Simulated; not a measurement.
# Charge state +1 of H_S in CaS (Fm-3m)

One charge state (+1) of a hydrogen on a lattice site in CaS (Fm-3m), run in a cell of 216 host atoms with 1 S taken out and 1 H put in.

Method: plane-wave PAW DFT, LDA; relaxation and single points of a defect supercell at fixed charge in a uniform background.

### Step 1. The starting structure

The cell holds 216 atoms: 108 Ca, 107 S and 1 H. Cell: a = 16.692 Å, b = 16.692 Å, c = 16.692 Å, α = 90.0°, β = 90.0°, γ = 90.0°. It derives from CaS (space group Fm-3m). Nearest the centre at fractional (0.500, 0.500, 0.500): H112 at 0.00 Å, Ca116 at 2.78 Å, Ca178 at 2.78 Å, Ca131 at 2.78 Å, Ca108 at 2.78 Å, Ca107 at 2.78 Å, Ca106 at 2.78 Å, S190 at 3.93 Å. The cell carries charge +1.

The host's dielectric constants go in as inputs: 5.32 for the electrons alone, 11.01 with the ions, computed on the host (DFPT, PBEsol, on the LDA cell), and a cell off the functional's own equilibrium shifts the ionic part.

The cell's shortest repeat is 16.7 Å.

### Step 2. Relaxation, LDA

Each atom starts 0.05 Å or so off its site in a random direction: a symmetric start keeps its symmetry, and would miss off-centre moves and Jahn–Teller distortions. Forces are taken at the zone centre alone. The cell holds 1 electron fewer than the neutral one, with a uniform background that keeps it neutral on the whole.

The input, qp1.relax_smeared/input.yaml:

```yaml
crystal:
  lattice:
    - [5.56412461, 0.0, 0.0]
    - [0.0, 5.56412461, 0.0]
    - [0.0, 0.0, 5.56412461]
  atoms:
    - { symbol: Ca, position: [0.0, 0.0, 0.0] }
    - { symbol: Ca, position: [0.0, 0.5, 0.5] }
    - { symbol: Ca, position: [0.5, 0.0, 0.5] }
    - { symbol: Ca, position: [0.5, 0.5, 0.0] }
    - { symbol: S, position: [0.0, 0.0, 0.5] }
    - { symbol: S, position: [0.0, 0.5, 0.0] }
    - { symbol: S, position: [0.5, 0.0, 0.0] }
    - { symbol: S, position: [0.5, 0.5, 0.5] }
  supercell: [3, 3, 3]
  defects: [{ substitution: { at: 111, symbol: H } }]
total_charge: 1
basis:
  ecutwfc: 420
  xc_grid: 2
hamiltonian:
  xc: lda
kpoints:
  mp_grid: { grid: [1, 1, 1] }
scf:
  occupations: { method: fermi_dirac, width: 0.01 }
  max_iter: 60
output:
  forces: true
  charged_corrections: { epsilon: 5.32, static_epsilon: 11.01 }
relax:
  f_tol: 0.01
  max_steps: 80
  random_displacement: { amplitude: 0.05, seed: 7 }
checkpoint:
  write: "../qp1.relax_smeared.run"
  compress: false
  write_wavefunctions: true
  write_every: 100000
```

Launch:

```sh
$ dft run input.yaml --threads 12 --pin off --max-ram 56524MiB --backend cuda --events-out ev --progress --plain --runs-dir out
```

Numbers of over 12 decimals in the logs are rounded to 6 here.

The log of the run:

```text
[... repeated set-up lines and file paths are left out, and long positions are rounded to six places ...]
Engine: dft, aarch64-unknown-linux-gnu
Pseudopotentials: kind: paw
Pseudopotential: Ca, paw, valence charge 10, recommended cutoff 420 eV (normal), Ca.paw
Pseudopotential: S, paw, valence charge 6, recommended cutoff 420 eV (normal), S.paw
Pseudopotential: H, paw, valence charge 1, recommended cutoff 420 eV (normal), H.paw
Functional definition: SPW92
  exchange = slater_x
  correlation = pw_c
[...]
Crystal: 216 atoms, lattice volume = 4651.085 Å³
Basis set: ecut = 420 eV, 91047 PW (Γ), exchange–correlation on 240×240×240 points (8 copies of the dense FFT grid, shifted against one another)
Bands: 1077, of which v1, the nominal top of the filled ones, is band 861 counted from 1 (860 counted from 0)
Symmetry: 1 space group operations
k-points: 1
Non-local potential: Ca, projectors of the file, l = 0: 3, l = 1: 2, l = 2: 2
Non-local potential: S, projectors of the file, l = 0: 2, l = 1: 2, l = 2: 2
Non-local potential: H, projectors of the file, l = 0: 2, l = 1: 1
PAW form: soft (Blöchl's): semilocal exchange-correlation on the pseudo side does not see the compensation charge
PAW frozen core: Ca, regenerated for the run's functional, and the local potential with it (the file was generated under x = pbe(κ = 0.804, μ = 0.219515), c = pbe(β = 0.066725))
PAW frozen core: S, regenerated for the run's functional, and the local potential with it (the file was generated under x = pbe(κ = 0.804, μ = 0.219515), c = pbe(β = 0.066725))
PAW one-centre angular grid: Ca, 110 points (default); XC on 64 Gauss nodes
PAW one-centre angular grid: S, 110 points (default); XC on 64 Gauss nodes
PAW one-centre angular grid: H, 110 points (default); XC on 64 Gauss nodes
Initial density: superposition of atomic densities (neutral atoms scaled as one to the charged cell's electrons: chi_scale 0, normalization atom), corrected by the library's trained network
Initial wavefunctions: pseudopotential atomic-orbital guess
[...]
Functional: x = slater, c = lda
SCF iter   1: F=—  HF=-284992.458996 eV  |F-HF|=—  |Δ(HF+E_count)|=         —  Δρ=5.74e-3  dr2=1.61e0  ethr=1.77e-3  ⟨swp⟩=10.0  Hψ=5607  notcnv=0  defer=110
preconditioner: auto → Resta (q_TF=auto, 2.312 Å⁻¹)  ε∞=2.9  [insulator: Δε(μ)=1.876 eV  Ē_g=15.309 eV  σ=0.010 eV  W_gap=1.00  n_scr=948 (ndim 8)  ℏωp=21.1 eV  f_vac=0.000  D(μ)=0.00/eV (n_scr^D=0)  ε∞_Penn≈2.9]
SCF iter   2: F=—  HF=-284992.096420 eV  |F-HF|=—  |Δ(HF+E_count)|=   3.63e-1  Δρ=3.01e-3  dr2=3.09e-1  ethr=9.35e-5  ⟨swp⟩=2.0  Hψ=1566  notcnv=0  defer=207
[...]
SCF iter   7: F=-284992.015478 eV  HF=-284992.015478 eV  |F-HF|=4.79e-7  |Δ(HF+E_count)|=   1.06e-6  Δρ=2.09e-6  dr2=6.19e-7  ethr=1.45e-10  ⟨swp⟩=3.0  Hψ=2695  notcnv=0
SCF 1 converged in 7 iterations: F = -284992.015478 eV  dr2 = 6.19e-7
  greatest PAW one-centre occupation: 0.996 electrons in one spin orbital (limit 2), on the Ca atom at site 33 (counted from 0), in its partial waves of l = 0
relax step   1: F+E_penalty+E_count = -284992.01547791 eV  Δ(F+E_penalty+E_count) = +0.000e0 eV  max|allowed force component| = 6.571e-1 eV/Å  Δτ_max = 0.0000 Å  (7 SCF iters, dr2 threshold 2.50e-6 eV, accepted)
[... the SCF cycles and remarks between the steps are left out from here to the last step ...]
relax step   2: F+E_penalty+E_count = -284992.22693957 eV  Δ(F+E_penalty+E_count) = -2.115e-1 eV  max|allowed force component| = 8.084e-1 eV/Å  Δτ_max = 0.1950 Å  (6 SCF iters, dr2 threshold 2.70e-5 eV, accepted)
relax step   3: F+E_penalty+E_count = -284993.77255447 eV  Δ(F+E_penalty+E_count) = -1.546e0 eV  max|allowed force component| = 1.061e-1 eV/Å  Δτ_max = 0.1292 Å  (6 SCF iters, dr2 threshold 4.08e-5 eV, accepted)
relax step   4: F+E_penalty+E_count = -284993.80283331 eV  Δ(F+E_penalty+E_count) = -3.028e-2 eV  max|allowed force component| = 9.189e-2 eV/Å  Δτ_max = 0.1175 Å  (6 SCF iters, dr2 threshold 7.04e-7 eV, accepted)
relax step   5: F+E_penalty+E_count = -284993.80952447 eV  Δ(F+E_penalty+E_count) = -6.691e-3 eV  max|allowed force component| = 7.453e-3 eV/Å  Δτ_max = 0.0524 Å  (6 SCF iters, dr2 threshold 5.28e-7 eV, accepted)
[...]
SCF 6 converged in 2 iterations: F = -284993.809525 eV  dr2 = 1.50e-8
relax step   6: F+E_penalty+E_count = -284993.80952453 eV  Δ(F+E_penalty+E_count) = -5.844e-8 eV  max|allowed force component| = 7.425e-3 eV/Å  Δτ_max = 0.0000 Å  (2 SCF iters, accepted)
[...]
SCF converged after 2 iterations
[...]
- { symbol: S, position: [0.833149, 0.167078, 0.500055] }
    - { symbol: Ca, position: [0.666862, 8.715148330663407e-5, 0.666797] }
    - { symbol: Ca, position: [0.666904, 0.166704, 0.833474] }
    - { symbol: Ca, position: [0.833487, 0.000141, 0.833453] }
    - { symbol: Ca, position: [0.833508, 0.166707, 0.666868] }
    - { symbol: S, position: [0.666685, 0.000134, 0.833289] }
    - { symbol: S, position: [0.666538, 0.167022, 0.666454] }
    - { symbol: S, position: [0.833364, 0.000127, 0.666619] }
    - { symbol: S, position: [0.833385, 0.166871, 0.833326] }
    - { symbol: Ca, position: [0.666848, 0.333367, 2.1382808939860833e-5] }
    - { symbol: Ca, position: [0.667040, 0.500126, 0.166400] }
    - { symbol: Ca, position: [0.833511, 0.333346, 0.166656] }
    - { symbol: Ca, position: [0.833510, 0.500119, 7.677673808425688e-5] }
    - { symbol: S, position: [0.666539, 0.333677, 0.166965] }
    - { symbol: S, position: [0.666585, 0.500107, -2.2905599556230623e-5] }
    - { symbol: S, position: [0.833356, 0.333541, 6.948752580582577e-5] }
    - { symbol: S, position: [0.833149, 0.500117, 0.167029] }
    - { symbol: Ca, position: [0.667011, 0.333189, 0.333128] }
    - { symbol: Ca, position: [0.669864, 0.500103, 0.500045] }
    - { symbol: Ca, position: [0.833647, 0.333161, 0.500076] }
    - { symbol: Ca, position: [0.833656, 0.500128, 0.333104] }
    - { symbol: S, position: [0.664992, 0.335169, 0.500053] }
    - { symbol: S, position: [0.664997, 0.500109, 0.335123] }
    - { symbol: S, position: [0.833183, 0.333664, 0.333615] }
    - { symbol: S, position: [0.833070, 0.500068, 0.500012] }
    - { symbol: Ca, position: [0.667001, 0.333206, 0.666960] }
    - { symbol: Ca, position: [0.667076, 0.500147, 0.833558] }
    - { symbol: Ca, position: [0.833526, 0.333337, 0.833482] }
    - { symbol: Ca, position: [0.833693, 0.500131, 0.667008] }
    - { symbol: S, position: [0.666558, 0.333659, 0.833088] }
    - { symbol: S, position: [0.665055, 0.500123, 0.664956] }
    - { symbol: S, position: [0.833184, 0.333664, 0.666464] }
    - { symbol: S, position: [0.833160, 0.500121, 0.833082] }
    - { symbol: Ca, position: [0.666864, 0.666857, 3.376886759379205e-5] }
    - { symbol: Ca, position: [0.666904, 0.833526, 0.166645] }
    - { symbol: Ca, position: [0.833516, 0.666921, 0.166653] }
    - { symbol: Ca, position: [0.833493, 0.833509, 8.394500110136583e-5] }
    - { symbol: S, position: [0.666538, 0.666520, 0.166971] }
    - { symbol: S, position: [0.666686, 0.833359, 7.752326198213413e-5] }
    - { symbol: S, position: [0.833363, 0.666689, 7.416304182951614e-5] }
    - { symbol: S, position: [0.833382, 0.833392, 0.166821] }
    - { symbol: Ca, position: [0.667005, 0.667015, 0.333141] }
    - { symbol: Ca, position: [0.667078, 0.833603, 0.500090] }
    - { symbol: Ca, position: [0.833697, 0.667054, 0.500080] }
    - { symbol: Ca, position: [0.833529, 0.833532, 0.333276] }
    - { symbol: S, position: [0.665062, 0.665020, 0.500064] }
    - { symbol: S, position: [0.666554, 0.833155, 0.333608] }
    - { symbol: S, position: [0.833185, 0.666527, 0.333615] }
    - { symbol: S, position: [0.833159, 0.833144, 0.500058] }
    - { symbol: Ca, position: [0.667010, 0.667023, 0.666970] }
    - { symbol: Ca, position: [0.666914, 0.833561, 0.833508] }
    - { symbol: Ca, position: [0.833541, 0.666939, 0.833495] }
    - { symbol: Ca, position: [0.833541, 0.833547, 0.666885] }
    - { symbol: S, position: [0.666561, 0.666555, 0.833105] }
    - { symbol: S, position: [0.666559, 0.833169, 0.666489] }
    - { symbol: S, position: [0.833187, 0.666535, 0.666471] }
    - { symbol: S, position: [0.833392, 0.833408, 0.833343] }
```

Run time: 13 s. Hardware: 1 × NVIDIA GB200 with 12 threads of Arm Neoverse V2, shared host; peak memory 3.7 GiB.

The steps of the relaxation:

```
step  energy less that of the first step (eV)  largest force component (eV/Å)
   1                                   0.0000                          0.6571
   2                                  -0.2115                          0.8084
   3                                  -1.7571                          0.1061
   4                                  -1.7874                          0.0919
   5                                  -1.7940                          0.0075
   6                                  -1.7940                          0.0074
```

The atoms that moved most (Å, from the sites as typed, ahead of the random displacement, the mean shift of all atoms taken out):

```
 atom      dx      dy      dz  length
Ca107   0.000  -0.056   0.000   0.056
Ca108   0.000   0.000  -0.055   0.055
Ca106  -0.053   0.000   0.000   0.053
Ca178   0.051   0.000   0.000   0.051
Ca116   0.000   0.001   0.049   0.049
Ca131   0.000   0.049   0.001   0.049
 S119   0.000   0.029  -0.030   0.042
 S109   0.030   0.029   0.000   0.042
```

The largest force component ends at 0.0074 eV/Å, within the tolerance of 0.01 eV/Å. The energy fell by 1.79 eV, counted from the randomly displaced start.

Neighbours of H112 at the end:

```
 atom  distance (Å)
Ca131         2.823
Ca116         2.824
Ca178         2.831
Ca106         2.838
Ca108         2.845
Ca107         2.846
 S143         3.883
 S205         3.886
 S190         3.886
 S133         3.890
 S118         3.890
 S135         3.892
 S119         3.893
 S182         3.896
 S181         3.897
 S110         3.900
```

### Step 3. Levels and charges at this geometry

This run also reports how far each state near the gap is spread.

The input, qp1.point/input.yaml:

```yaml
crystal:
  checkpoint: "../qp1.relax_smeared.run"
  host: checkpoint
total_charge: 1
basis:
  ecutwfc: 420
  xc_grid: 2
hamiltonian:
  xc: lda
kpoints:
  mp_grid: { grid: [1, 1, 1] }
scf:
  occupations: { method: fermi_dirac, width: 0.01 }
  max_iter: 60
output:
  forces: true
  eigenvalues: true
  charged_corrections:
    epsilon: 5.32
    static_epsilon: 11.01
    defect_position: [0.5, 0.5, 0.5]
  eigenstates: { localisation: true }
  populations: true
  band_densities: [{ bands: [v1, v1] }, { bands: [c1, c1] }]
  write_density: true
  write_potential: true
  volumetric_format: npy
  elf: true
checkpoint:
  write: "../qp1.point.run"
  compress: false
  write_wavefunctions: false
  write_every: 100000
```

The log of the run:

```text
crystal.checkpoint: the structure is that of <dir>, a `relax` run, at its step 6: its result, under lda at a charge of 1 e; 216 atoms read, 0 with a starting moment; no density is read with it (checkp [...]
[...]
Crystal: 216 atoms, lattice volume = 4651.085 Å³
Basis set: ecut = 420 eV, 91047 PW (Γ), exchange–correlation on 240×240×240 points (8 copies of the dense FFT grid, shifted against one another)
Bands: 1077, of which v1, the nominal top of the filled ones, is band 861 counted from 1 (860 counted from 0)
[...]
SCF iter   2: F=—  HF=-284993.886768 eV  |F-HF|=—  |Δ(HF+E_count)|=   3.62e-1  Δρ=3.01e-3  dr2=3.03e-1  ethr=9.18e-5  ⟨swp⟩=2.0  Hψ=1570  notcnv=0  defer=185
[...]
SCF iter   7: F=—  HF=-284993.809525 eV  |F-HF|=—  |Δ(HF+E_count)|=   1.05e-6  Δρ=1.93e-6  dr2=5.59e-7  ethr=1.50e-10  ⟨swp⟩=2.0  Hψ=1623  notcnv=0  defer=207
SCF iter   8: F=-284993.809525 eV  HF=-284993.809525 eV  |F-HF|=8.73e-10  |Δ(HF+E_count)|=   6.22e-8  Δρ=5.90e-7  dr2=1.61e-8  ethr=5.81e-12  ⟨swp⟩=22.0  Hψ=10565  notcnv=0
SCF 1 converged in 8 iterations: F = -284993.809525 eV  dr2 = 1.61e-8
[...]
SCF converged after 8 iterations
Free energy (F): -284993.809525 eV
[...]
spilling = 0.018906 (of n_electrons = 1722.000000)
--- Band densities, each state counted as filled ---
[...]
```

Run time: 10 s. Hardware: 1 × NVIDIA GB200 with 12 threads; peak memory 2.7 GiB; 46 s of CPU time.

States next to the filling edge at the first k-point, on the run's own zero (eigenstates.tsv). The participation number counts the atoms that a state is spread over, of 216; bands count from 0.

```
spin  band  energy (eV)  occupation  participation  largest share on  share
both   855        6.113        2.00           95.7                S8   0.02
both   856        6.113        2.00          108.1                S8   0.02
both   857        6.113        2.00           95.2               S56   0.02
both   858        6.451        2.00          115.6                S7   0.01
both   859        6.451        2.00          115.6                S6   0.01
both   860        6.451        2.00          115.5                S5   0.01
both   861        8.441        0.00          198.1              Ca92   0.01
both   862        8.442        0.00          198.3             Ca170   0.01
both   863        8.442        0.00          198.4             Ca154   0.01
both   864        8.813        0.00          161.6             Ca209   0.01
both   865        8.813        0.00          161.8             Ca137   0.01
```

Under LDA at the zone centre alone, the highest filled state is spread over 116 of 216 atoms, and the lowest empty one, 1.99 eV above it, is spread over 198 of 216 atoms.

From the caveats of place-levels on the LDA run of this state at the zone centre alone, each cut to its opening words:

- charge +1: it parts from the run at its places by a charge that spreads by about 7.4 Å along one vector (2.9 Å or more is wide), by its potential at epsilon 5.32, taken [...]
- charge +1: its only k-point is the zone centre, where a defect's energies can be off by tenths of an eV or more

### Step 4. Outcome

- charge: +1
- total moment: none, the run has no spin polarisation
- energy gained in the first finished relaxation of this state as set up: 1.79 eV, from the randomly displaced start
- largest displacement from the ideal sites: 0.06 Å
- neighbours of H112: Ca 2.82, Ca 2.82, Ca 2.83, Ca 2.84, Ca 2.84, Ca 2.85 Å
- move of H112 off its site: 0.01 Å
- highest filled state at the first k-point: spread over 116 of 216 atoms
- lowest empty state at the first k-point: 1.99 eV above it, spread over 198 of 216 atoms

What this shows: At charge +1 the cell relaxes by 1.79 eV from its start (a figure that depends in part on that start) in its first finished relaxation; after the last one (LDA) atoms stand up to 0.06 Å from the ideal sites; at the first k-point the highest filled state is spread over 116 of 216 atoms and the lowest empty one lies 1.99 eV above it. place-levels (LDA) holds charge +1 at 0 μB. The energy fell by 1.794 eV from the randomly displaced start; against the sites as typed, Ca107 ends farthest off, by 0.06 Å, once the mean shift is taken out. Against a neutral run at the same places, place-levels reads the difference in charge as wide (7.35 Å where it is widest against the cell, wide from 2.89 Å); the carrier so read can be that of either run. Limits: LDA makes the gap too small and tends to spread out bound carriers.

[Logs are printed without paths, hosts, clocks, repeated set-up lines and the standing remarks that a program may print on its own settings, such as how far it seeks lower states.]

[Hosts, paths, dates, database ids (printed as entryN), source tags and the programs' standing remarks are cut or masked in the printed files.]

[A defect's name tells the site on which it was built; relaxed atoms can leave that site.]

[For some hosts the program warned that the k-mesh of the response run may be too coarse for force constants and the static dielectric constant; such warnings are not shown here.]
